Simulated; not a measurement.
## Computing U for Eu in EuAl2Si2

Linear response gives U from how a shell's filling answers a small shift of its potential. The runs below do this for EuAl2Si2.

Program: an electronic-structure code. Level of theory: functionals named at each step; plane waves, U on orthogonalised atomic orbitals unless named otherwise, collinear spin, no spin–orbit coupling. Results are calculated unless marked as measured.

## (1) The starting structure

The structure is trigonal, space group P-3m1 (No. 164). The conventional cell has a = 4.181 Å, b = 4.181 Å, c = 7.259 Å, α = 90.00°, β = 90.00°, γ = 120.00°. Eu has 6 Si at 3.07 Å nearest. Nearest to Al lie 4 Si at 2.54 to 2.67 Å. Nearest to Si lie 4 Al at 2.54 to 2.67 Å and 3 Eu at 3.07 Å. Farther neighbours are not listed.

## (2) The reference order

The response depends on the magnetic state, so a state is chosen first, with a typed U.

2 starts were run under PBE with U = 6.12 eV on Eu f, ortho-atomic projectors; the lowest per atom is taken, and its run is shown. Energies are taken at zero occupation width.

File input.yaml:

```yaml
crystal:
  lattice:
    - [4.181, 0.0, 0.0]
    - [-2.0905, 3.620852213, 0.0]
    - [0.0, 0.0, 7.259]
  atoms:
    - { symbol: Eu, position: [0.0, 0.0, 0.0], spin: 7.0 }
    - { symbol: Al, position: [0.333333333, 0.666666667, 0.6298] }
    - { symbol: Al, position: [0.666666667, 0.333333333, 0.3702] }
    - { symbol: Si, position: [0.333333333, 0.666666667, 0.2617] }
    - { symbol: Si, position: [0.666666667, 0.333333333, 0.7383] }
magnetization:
  spin_polarized: true
kpoints:
  mp_grid: { grid: [8, 8, 4] }
hamiltonian:
  xc: pbe
  hubbard:
    sites: [{ species: Eu, l: f, u_eff: 6.12 }]
    projectors: ortho-atomic
scf:
  occupations: { method: fermi_dirac, width: 0.1 }
output:
  eigenvalues: true
```

On the command line:

```sh
$ dft run input.yaml --threads 4 --pin off --max-ram 8192MiB --backend cpu --events-out ev --progress --plain --runs-dir out
```

Numbers of over 12 decimals in the logs are rounded to 6 here.

Log:

```text
Engine: dft, aarch64-unknown-linux-gnu
Pseudopotentials: kind: paw
Pseudopotential: Eu, paw, valence charge 17, recommended cutoff 420 eV (normal), Eu.paw
Pseudopotential: Al, paw, valence charge 3, recommended cutoff 420 eV (normal), Al.paw
Pseudopotential: Si, paw, valence charge 4, recommended cutoff 420 eV (normal), Si.paw
Functional definition: PBE
  parameter kappa = 0.804
  parameter beta = 0.066725
  exchange = pbe_x(kappa = kappa, mu = beta*pi^2/3)
  correlation = pbe_c(beta = beta)
Crystal: 5 atoms, lattice volume = 109.892 Å³
Basis set: ecut = 420 eV, 2071 PW (Γ)
Bands: 29, of which v1, the nominal top of the filled ones, is band 16 counted from 1 (15 counted from 0)
Symmetry: 12 space group operations
Space group: P-3m1 (ITA 164), of the structure as read, at distance tolerance 4.8e-5 Å
Magnetic group: BNS 164.85 (UNI 1315), of the structure as read, at distance tolerance 4.8e-5 Å
k-points: 35 of 256
Non-local potential: Eu, projectors of the file, l = 0: 3, l = 1: 2, l = 2: 2, l = 3: 3
Non-local potential: Al, projectors of the file, l = 0: 2, l = 1: 2, l = 2: 1
Non-local potential: Si, projectors of the file, l = 0: 2, l = 1: 2, l = 2: 2
PAW form: soft (Blöchl's): semilocal exchange-correlation on the pseudo side does not see the compensation charge
PAW one-centre angular grid: Eu, 590 points (default); XC on 64 Gauss nodes
PAW one-centre angular grid: Al, 110 points (default); XC on 64 Gauss nodes
PAW one-centre angular grid: Si, 110 points (default); XC on 64 Gauss nodes
[...]
Magnetization: 7.0171 μB (19.0086 up, 11.9914 down)
Absolute magnetization: 7.2204 μB (∫|ρ↑−ρ↓|, with the PAW one-centre terms)
Spin contamination: 0.0592 ħ² per cell (⟨S²⟩ above its minimum at these occupations)
Per-site moments (μB) at R_I (Å): [(6.880629, 1.267101), (-0.00802688, 1.047396), (-0.00802688, 1.047396), (-0.025830, 1.047396), (-0.025830, 1.047396)]
Free energy (F): -11114.441056 eV
Harris-Foulkes:  -11114.441056 eV  (|F-HF|=9.40e-9)
Internal energy: -11114.412882 eV  (E = F + TS)
E sigma→0 (E₀):  -11114.426969 eV
Entropy (-TS):   -0.028174 eV (-5.635 meV/atom)
Fermi energy:    7.917649 eV
--- Per-component energies (eV) ---
  E_band       = -16.924609
  E_kinetic    = 475.575792
  E_local      = -2713.888913  (includes V_loc(G=0)·N_el)
  E_nonlocal   = 551.092870
  E_hartree    = 1140.864778
  E_xc         = -366.214817
  E_vxc        = -353.229361  (∫ρ·V_xc dr)
  E_hubbard    = 0.241754  (on-site DFT+U / exact-exchange correction)
  E_vhub       = -20.752649  (the Hubbard potential's part of the band-sum identity)
  E_paw        = -8350.605928  (= ΣΔE_a)
  E_vpaw       = -237.445458  (= ΣTr[D̂ρ^β])
  E_aug_tail   = 0.000010  (compensation charges beyond the density's cutoff)
  E_ewald      = -1851.478428
  E_smearing   = -0.028174  (= −TS)
  E_closure    = 0.000000  (closes the sum)
  Σ components = -11114.441056   (vs F -11114.441056, Δ=0.00e0)
--- Band table (eV; the first three rows and the last of 70) ---
  k-point 0 ↑: bands = [... 12 lower, 6.2029, 6.2925, 6.5819, 6.5819, 8.1660, 8.4352, 8.4352, 8.7724, ... 9 higher]
  k-point 1 ↑: bands = [... 12 lower, 6.2060, 6.2925, 6.7797, 6.7797, 7.0560, 7.9393, 7.9393, 8.4416, ... 9 higher]
  k-point 2 ↑: bands = [... 12 lower, 6.2092, 6.2925, 6.3204, 7.2577, 7.2577, 7.2760, 7.2760, 8.4292, ... 9 higher]
  k-point 34 ↓: bands = [... 12 lower, 9.2613, 9.5380, 10.9391, 11.8351, 12.1522, 12.9265, 13.3337, 13.6973, ... 9 higher]
Occupation matrices written to <dir>
[key lines of the parts left out:]
SCF converged after 15 iterations (9 of them in the search for the orbital order of the open f shells)
```

Wall time 8.9 s (4 threads of Arm Neoverse V2, shared host); peak memory 0.52 GiB.

Reading the cycles: dr2 is the Hartree energy of the density residual (eV), the measure of convergence; HF is the Harris–Foulkes estimate of the energy, which meets the free energy F at convergence.

| start | atoms | final state | energy (meV an atom) |
| --- | --- | --- | --- |
| parallel + | 5 | ferromagnetic | 0.0 |
| compensated q=(0,1/2,0) +− | 10 | antiferromagnetic | 0.9 |

Spin moment in the sphere by atom:

| atom | spin moment in the sphere (μB) |
| --- | --- |
| Eu1 | 6.88 |
| Al2 | -0.01 |
| Al3 | -0.01 |
| Si4 | -0.03 |
| Si5 | -0.03 |

Spin density of the compensated q=(0,1/2,0) +− start:

Spin density in the bc plane at fractional x = 0.333, with atoms of Al and Si within 0.2 Å of it.

Ten even steps from '_' (-3.65 × 1e-2 e/Å³) to '@' (3.54 × 1e-2 e/Å³), each cell a mean:
```
##@@@@%%**++++++====----..__..::--====++++****
**######**++++++======--::::::--======++++++**
**********++++++========--------======++++++++
++++**++++++++++++====================++++++++
++++++++++++++++++++++++================++++++
==++++++====++++++++++++++++++++++++++++======
++++==========++++++++++++++++++++++++++++==++
++++==========++++++++==++++++++++++++++++++++
++++++======++++++========++++++++++====++++++
++++++++++++++++++========++++++++======++++++
++++++++++++++++++========++++++++====++++++++
++++++++++==========++++++++++++++++++++++++++
++++++++========++++++++++++++++++++++++++====
++++++++++====++++++++++========++++++++======
++++++++++++++++++++++======================++
++++**++++++++++++======================++++++
************++++======----------======++++++**
##%%%%##****++++====----::..::----====++++****
%%@@@@%%**++++++====--::..____::--====++++****
```
Columns run along b (8.4 Å), rows up along c (7.3 Å). Atoms in or near the plane, at fractional coordinates: Al at (0.33, 0.63), Al at (0.83, 0.63), Si at (0.33, 0.26), Si at (0.83, 0.26).

## (3) PBE

A run without U, to see what the plain functional makes of this start.

input.yaml: that of step 2 with these lines changed.

```diff
@@ -6,3 +6,3 @@
   atoms:
-    - { symbol: Eu, position: [0.0, 0.0, 0.0], spin: 7.0 }
+    - { symbol: Eu, position: [0.0, 0.0, 0.0], spin: 7.6 }
     - { symbol: Al, position: [0.333333333, 0.666666667, 0.6298] }
@@ -14,8 +14,5 @@
 kpoints:
-  mp_grid: { grid: [8, 8, 4] }
+  mp_grid: { grid: [9, 9, 5] }
 hamiltonian:
   xc: pbe
-  hubbard:
-    sites: [{ species: Eu, l: f, u_eff: 6.12 }]
-    projectors: ortho-atomic
 scf:
```

Log:

```text
Warning: where an SCF of this run starts from atoms to list the orders of its open shells, Eu (site 0, from 0) starts with 6.32 μB on its 4f shell and 0.68 μB on its 5d shell, in the place of the 7.60 μB that the deck gives it: its open shells can hold no more by Hund's first rule. To start from spheres of the given moment, type scf.initial_density.shell_occupations: []
[...]
Crystal: 5 atoms, lattice volume = 109.892 Å³
Basis set: ecut = 420 eV, 2071 PW (Γ)
Bands: 25, of which v1, the nominal top of the filled ones, is band 16 counted from 1 (15 counted from 0)
Symmetry: 12 space group operations
[...]
k-points: 50 of 405
[...]
Starting moments: Σ|m| = 7.6 μB on 1 of 5 sites
[...]
SCF iter   1: F=—  HF=-11114.686790 eV  |F-HF|=—  |Δ(HF+E_count)|=         —  Δρ=2.49e-2 (↑2.49e-2 ↓1.97e-2)  dr2=1.72e0  dr2_m=2.61e-1  M=6.754 μB ∫|m|=6.881 μB  β_m=0.30  ethr=3.10e-3  ⟨swp⟩=6.5  Hψ=13211  notcnv=0
[...]
SCF iter  12: F=-11114.925411 eV  HF=-11114.925411 eV  |F-HF|=2.66e-10  |Δ(HF+E_count)|=  2.75e-10  Δρ=3.85e-7 (↑3.85e-7 ↓1.50e-7)  dr2=3.29e-10  dr2_m=3.18e-11  M=6.861 μB ∫|m|=7.058 μB  ethr=8.67e-12  ⟨swp⟩=5.1  Hψ=8769  notcnv=0
SCF 1 converged in 12 iterations: F = -11114.925411 eV  dr2 = 3.29e-10
[...]
SCF converged after 12 iterations
Magnetization: 6.8610 μB (18.9305 up, 12.0695 down)
Absolute magnetization: 7.0591 μB (∫|ρ↑−ρ↓|, with the PAW one-centre terms)
[...]
Per-site moments (μB) at R_I (Å): [(6.683342, 1.267101), (-0.0054544, 1.047396), (-0.0054544, 1.047396), (-0.026534, 1.047396), (-0.026534, 1.047396)]
Free energy (F): -11114.925411 eV
[...]
Internal energy: -11114.839332 eV  (E = F + TS)
E sigma→0 (E₀):  -11114.882371 eV
Entropy (-TS):   -0.086079 eV (-17.216 meV/atom)
Fermi energy:    8.161848 eV
[...]
--- Band table (eV; the first three rows and the last of 100) ---
  k-point 0 ↑: bands = [... 12 lower, 7.6160, 7.7077, 7.7077, 7.8042, 8.2651, 8.6317, 8.6370, 8.6370, ... 5 higher]
  k-point 1 ↑: bands = [... 12 lower, 7.5829, 7.7107, 7.7107, 7.8041, 7.8438, 8.3041, 8.3041, 8.5007, ... 5 higher]
  k-point 2 ↑: bands = [... 12 lower, 7.5784, 7.7153, 7.7153, 7.7466, 7.8041, 7.9572, 7.9572, 8.4650, ... 5 higher]
  k-point 49 ↓: bands = [... 12 lower, 9.4532, 9.4532, 10.9697, 11.6805, 12.0004, 12.0004, 12.3235, 12.3235, ... 5 higher]
```

The job ended after 6.1 s (4 threads; peak memory 0.56 GiB; 22 s of CPU time).

Numbers from this step:

```
magnetization  : 6.861 μB
final state    : ferromagnetic
largest moment : 6.683 μB
```

## (4) A changed input

The input is changed on purpose, to see how the run answers a poor choice.

input.yaml: that of step 3 with these lines changed.

```diff
@@ -19,3 +19,5 @@
   occupations: { method: fermi_dirac, width: 0.1 }
+  max_iter: 60
 output:
   eigenvalues: true
+accuracy: many
```

Log:

```text
Error: YAML parse error: error: line 23 column 1: unknown variant `many`, expected one of low, medium, high
  --> <input>:23:1
   |
21 | output:
22 |   eigenvalues: true
23 | accuracy: many
   | ^ unknown variant `many`, expected one of low, medium, high
```

The job ended after 0.02 s (4 threads; peak memory 0.022 GiB).

The input was rejected at the start.

The program's message: “Error: YAML parse error: error: line 23 column 1: unknown variant `many`, expected one of low, medium, high”

The change that led to it: accuracy = "many".

## (5) PBE, one cell

The cheapest recipe shifts the site in the one cell.

input.yaml: that of step 4 with these lines changed.

```diff
@@ -14,10 +14,11 @@
 kpoints:
-  mp_grid: { grid: [9, 9, 5] }
+  mp_grid: { grid: [8, 8, 4] }
 hamiltonian:
   xc: pbe
+  hubbard:
+    sites: [{ species: Eu, l: f, u_eff: linear-response }]
+    projectors: ortho-atomic
 scf:
   occupations: { method: fermi_dirac, width: 0.1 }
-  max_iter: 60
 output:
   eigenvalues: true
-accuracy: many
```

Log:

```text
[...]
davidson cushion auto → off  (block headroom 5 ≥ Hubbard manifold empty extent 4; pin scf.eigensolver.cushion to override)
LR-U cycle 1: input U_eff = [0.000] eV
Crystal: 5 atoms, lattice volume = 109.892 Å³
Basis set: ecut = 420 eV, 2071 PW (Γ)
Bands: 25, of which v1, the nominal top of the filled ones, is band 16 counted from 1 (15 counted from 0)
Symmetry: 12 space group operations
[...]
k-points: 35 of 256
[...]
Starting moments: Σ|m| = 7.6 μB on 1 of 5 sites
[...]
SCF iter   8: F=—  HF=-11114.842922 eV  |F-HF|=—  |Δ(HF+E_count)|=   1.26e-1  Δρ=3.94e-3 (↑3.94e-3 ↓1.49e-3)  dr2=2.97e-2  dr2_m=2.89e-3  M=6.873 μB ∫|m|=7.079 μB  β_m=0.30  ethr=5.19e-4  ⟨swp⟩=3.6  Hψ=3574  notcnv=0  defer=33
[...]
spin-set hold released at iteration 8 (site moments contracting): the magnetisation degrees of freedom join the quasi-Newton model from the next iteration; the mixer history was flushed
SCF iter   9: F=—  HF=-11114.886171 eV  |F-HF|=—  |Δ(HF+E_count)|=   4.32e-2  Δρ=5.24e-3 (↑5.24e-3 ↓1.19e-3)  dr2=1.94e-2  dr2_m=9.99e-3  M=6.822 μB ∫|m|=7.014 μB  β_m=0.33  ethr=9.57e-5  ⟨swp⟩=4.9  Hψ=4560  notcnv=0  defer=35
[...]
SCF iter  22: F=-11114.926929 eV  HF=-11114.926929 eV  |F-HF|=1.82e-12  |Δ(HF+E_count)|=  5.46e-12  Δρ=5.45e-8 (↑5.45e-8 ↓1.22e-8)  dr2=3.38e-12  dr2_m=6.97e-13  M=6.851 μB ∫|m|=7.052 μB  ethr=1.00e-12  ⟨swp⟩=2.1  Hψ=2898  notcnv=0
SCF 1 converged in 22 iterations: F = -11114.926929 eV  dr2 = 3.38e-12
[...]
Starting moments: Σ|m| = 7.6 μB on 1 of 5 sites; this step starts from the density that it was given
[...]
eigensolver tolerance schedule: the retry pair's looser diagonalisation over-reported the residual by 0.41 of it (diagonalisation noise at 0.43 of the residual, at the tolerance the schedule requests for it); recorded, not acted on — ethr = c·dr2/N_el stays at c = 1.0e-1
[...]
SCF 2 converged in 11 iterations: F = -11114.842611 eV  dr2 = 3.56e-12
LR-U cycle 1: largest |computed − input| of the U and V asked for = 6.6521 eV
LR-U result after 1 cycle(s), on one cell, whose images are shifted too, at d_alpha = 0.0125 eV:
  orbit [0]: n₀ = 6.7461, χ₀ = -0.5161 eV⁻¹, χ = -0.1164 eV⁻¹, U = 6.652 eV (written back: yes)
Signs of the perturbation — each orbit's converged response is one sign's alone; on orbit [0], the minus sign is not solved: the plus sign's trace and free energy read its response alike
[...]
SCF 3 converged in 14 iterations: F = -11114.420854 eV  dr2 = 1.78e-9
SCF converged after 14 iterations
an eigenvalue changed by more than its tolerance at an iteration that met the thresholds in force, so the SCF went on 1 time: the last check found none over its tolerance
Magnetization: 7.0200 μB (19.0100 up, 11.9900 down)
Absolute magnetization: 7.2220 μB (∫|ρ↑−ρ↓|, with the PAW one-centre terms)
[...]
Per-site moments (μB) at R_I (Å): [(6.887052, 1.267101), (-0.00817085, 1.047396), (-0.00817085, 1.047396), (-0.025480, 1.047396), (-0.025480, 1.047396)]
Free energy (F): -11114.420854 eV
[...]
Internal energy: -11114.392803 eV  (E = F + TS)
E sigma→0 (E₀):  -11114.406829 eV
Entropy (-TS):   -0.028051 eV (-5.610 meV/atom)
Fermi energy:    7.914379 eV
[...]
--- Band table (eV; the first three rows and the last of 70) ---
  k-point 0 ↑: bands = [... 12 lower, 5.9974, 6.0857, 6.5818, 6.5818, 8.1621, 8.4212, 8.4212, 8.7780, ... 5 higher]
  k-point 1 ↑: bands = [... 12 lower, 6.0002, 6.0857, 6.7689, 6.7689, 7.0253, 7.9264, 7.9264, 8.4397, ... 5 higher]
  k-point 2 ↑: bands = [... 12 lower, 6.0032, 6.0857, 6.1379, 7.2270, 7.2270, 7.2774, 7.2774, 8.4290, ... 5 higher]
  k-point 34 ↓: bands = [... 12 lower, 9.2635, 9.5398, 10.9404, 11.8360, 12.1599, 12.9356, 13.3426, 13.7050, ... 5 higher]
Occupation matrices written to <dir>
```

The job ended after 15 s (4 threads; peak memory 0.57 GiB).

The response of each shell:

| site | electrons | χ₀ (1/eV) | χ (1/eV) | U (eV) |
| --- | --- | --- | --- | --- |
| Eu1 | 6.746 | -0.5161 | -0.1164 | 6.65 |

For Eu1 the on-site elements alone give 1/χ₀ − 1/χ = 6.65 eV, the inverses of the full matrices 6.65 eV, and the program reports 6.65 eV. The state, moments and gap printed next belong to the closing SCF at this U.

This step gave:

* magnetization: 7.02 μB
* final state: ferromagnetic
* largest moment: 6.887 μB

U on Eu is 6.65 eV. All images of the site are shifted together here, so the value is not converged.

## (6) PBE, q-mesh 2×2×1

A mesh of wavevectors stands for a supercell in which the shifted site is farther from its images.

input.yaml: that of step 5 with these lines changed.

```diff
@@ -20,2 +20,3 @@
     projectors: ortho-atomic
+    lr: { qmesh: [2, 2, 1] }
 scf:
```

Log:

```text
[...]
LR-U cycle 1: input U_eff = [0.000] eV
Crystal: 5 atoms, lattice volume = 109.892 Å³
Basis set: ecut = 420 eV, 2071 PW (Γ)
Bands: 25, of which v1, the nominal top of the filled ones, is band 16 counted from 1 (15 counted from 0)
Symmetry: 12 space group operations
[...]
k-points: 35 of 256
[...]
Starting moments: Σ|m| = 7.6 μB on 1 of 5 sites
[...]
SCF iter  22: F=-11114.926929 eV  HF=-11114.926929 eV  |F-HF|=1.82e-12  |Δ(HF+E_count)|=  5.46e-12  Δρ=5.45e-8 (↑5.45e-8 ↓1.22e-8)  dr2=3.38e-12  dr2_m=6.97e-13  M=6.851 μB ∫|m|=7.052 μB  ethr=1.00e-12  ⟨swp⟩=2.1  Hψ=2898  notcnv=0
SCF 1 converged in 22 iterations: F = -11114.926929 eV  dr2 = 3.38e-12
[...]
LR-U reference ψ shed before the perturbed-orbit SCFs — 0.06 GiB of wavefunction and exchange-operator storage released
NSCF: frozen V_eff on 35 k-points
[...]
DFPT response loops at q = (0, -0.5, 0) (fractional): preconditioner auto → Kerker (q_TF=auto, 2.209 Å⁻¹) (partly filled bands, converged f_vac=0.000); β = 1.00, the filter's whole step (`scf.mixing.beta` (0.30) is not read by the response loops under this deck's `scf.mixing.preconditioner`; to damp them name `kerker` or `kerker_dos`, under which they read `scf.mixing.beta`, and type it under 1.00, their step now; both keys bind the ground state too); Broyden in place of MSR1
[...]
LR-U cycle 1: largest |computed − input| of the U and V asked for = 7.0214 eV
LR-U result after 1 cycle(s), on the 2×2×1 q mesh at shift [0, 0, 0]:
[...]
q = [0.0000, 0.0000, 0.0000], weight 0.2500: sites [0] shifted on 35 pairs of k-points with 34 bands, 7 passes, the loops' stops and last bands leave some 4.7e-5 eV⁻¹ in χ
[...]
SCF 2 converged in 13 iterations: F = -11114.407721 eV  dr2 = 2.12e-8
SCF converged after 13 iterations
Magnetization: 7.0217 μB (19.0108 up, 11.9892 down)
Absolute magnetization: 7.2229 μB (∫|ρ↑−ρ↓|, with the PAW one-centre terms)
[...]
Per-site moments (μB) at R_I (Å): [(6.891077, 1.267101), (-0.0082621, 1.047396), (-0.0082621, 1.047396), (-0.025259, 1.047396), (-0.025259, 1.047396)]
Free energy (F): -11114.407721 eV
[...]
Internal energy: -11114.379737 eV  (E = F + TS)
E sigma→0 (E₀):  -11114.393729 eV
Entropy (-TS):   -0.027984 eV (-5.597 meV/atom)
Fermi energy:    7.912500 eV
[...]
--- Band table (eV; the first three rows and the last of 70) ---
  k-point 0 ↑: bands = [... 12 lower, 5.8513, 5.9388, 6.5817, 6.5817, 8.1597, 8.4124, 8.4124, 8.7816, ... 5 higher]
  k-point 1 ↑: bands = [... 12 lower, 5.8541, 5.9388, 6.7634, 6.7634, 7.0082, 7.9186, 7.9186, 8.4385, ... 5 higher]
  k-point 2 ↑: bands = [... 12 lower, 5.8569, 5.9388, 6.0114, 7.2094, 7.2094, 7.2783, 7.2783, 8.4290, ... 5 higher]
  k-point 34 ↓: bands = [... 12 lower, 9.2648, 9.5410, 10.9413, 11.8366, 12.1646, 12.9412, 13.3481, 13.7097, ... 5 higher]
Occupation matrices written to <dir>
```

Run time: 42 s. Hardware: 4 threads; peak memory 1.2 GiB; 2.7 min of CPU time.

Bare and screened response, and U:

| site | electrons | χ₀ (1/eV) | χ (1/eV) | U (eV) |
| --- | --- | --- | --- | --- |
| Eu1 | 6.746 | -1.119 | -0.1255 | 7.02 |

For Eu1 the on-site elements alone give 1/χ₀ − 1/χ = 7.07 eV, the inverses of the full matrices 6.93 eV, and the program reports 7.02 eV, after an interpolation towards a dense mesh that it makes on unshifted meshes and on single cells of several shells. The state, moments and gap printed next belong to the closing SCF at this U.

Read from the output:

| Quantity | Value |
| --- | --- |
| magnetization | 7.022 μB |
| final state | ferromagnetic |
| largest moment | 6.891 μB |

U on Eu is 7.02 eV here against 6.65 eV (+6 %) in the run that differs in the way the response is sampled alone (PBE, one cell), at 3.0 times its CPU time. Only one of the two values carries the program's interpolation, which is part of the difference.

## (7) PBE, q-mesh 2×2×2

This input is changed on purpose, to see how the response run answers a poor choice.

input.yaml: that of step 6 with these lines changed.

```diff
@@ -14,3 +14,3 @@
 kpoints:
-  mp_grid: { grid: [8, 8, 4] }
+  mp_grid: { grid: [12, 12, 6] }
 hamiltonian:
@@ -20,5 +20,6 @@
     projectors: ortho-atomic
-    lr: { qmesh: [2, 2, 1] }
+    lr: { qmesh: [2, 2, 2], d_alpha: 0.05 }
 scf:
   occupations: { method: fermi_dirac, width: 0.1 }
+  max_iter: 100
 output:
```

Log:

```text
Error: inconsistent input (hamiltonian.hubbard.lr.d_alpha, hamiltonian.hubbard.lr.qmesh): on qmesh the responses are derivatives, which take no amplitude; drop d_alpha or qmesh
```

Run time: 0.05 s. Hardware: 4 threads; peak memory 0.079 GiB.

The program refused the input before any cycle.

The program's message: “Error: inconsistent input (hamiltonian.hubbard.lr.d_alpha, hamiltonian.hubbard.lr.qmesh): on qmesh the responses are derivatives, which take no amplitude; drop d_alpha or qmesh”

The fault put into the input: d_alpha beside a q mesh.

(Part 1 of 2 ends here.)

[Logs and program files are shortened in this print: banners, set-up blocks, solver, clock and traceback lines can be left out without a mark of their own.]

[Logs are printed without paths, hosts, clocks, repeated set-up lines and the standing remarks that a program may print on its own settings, such as how far it seeks lower states.]

[Hosts, paths, dates, database ids (printed as entryN), source tags and the programs' standing remarks are cut or masked in the printed files.]

[Where a cell is said to come from a database of computed structures, the database is the Materials Project.]
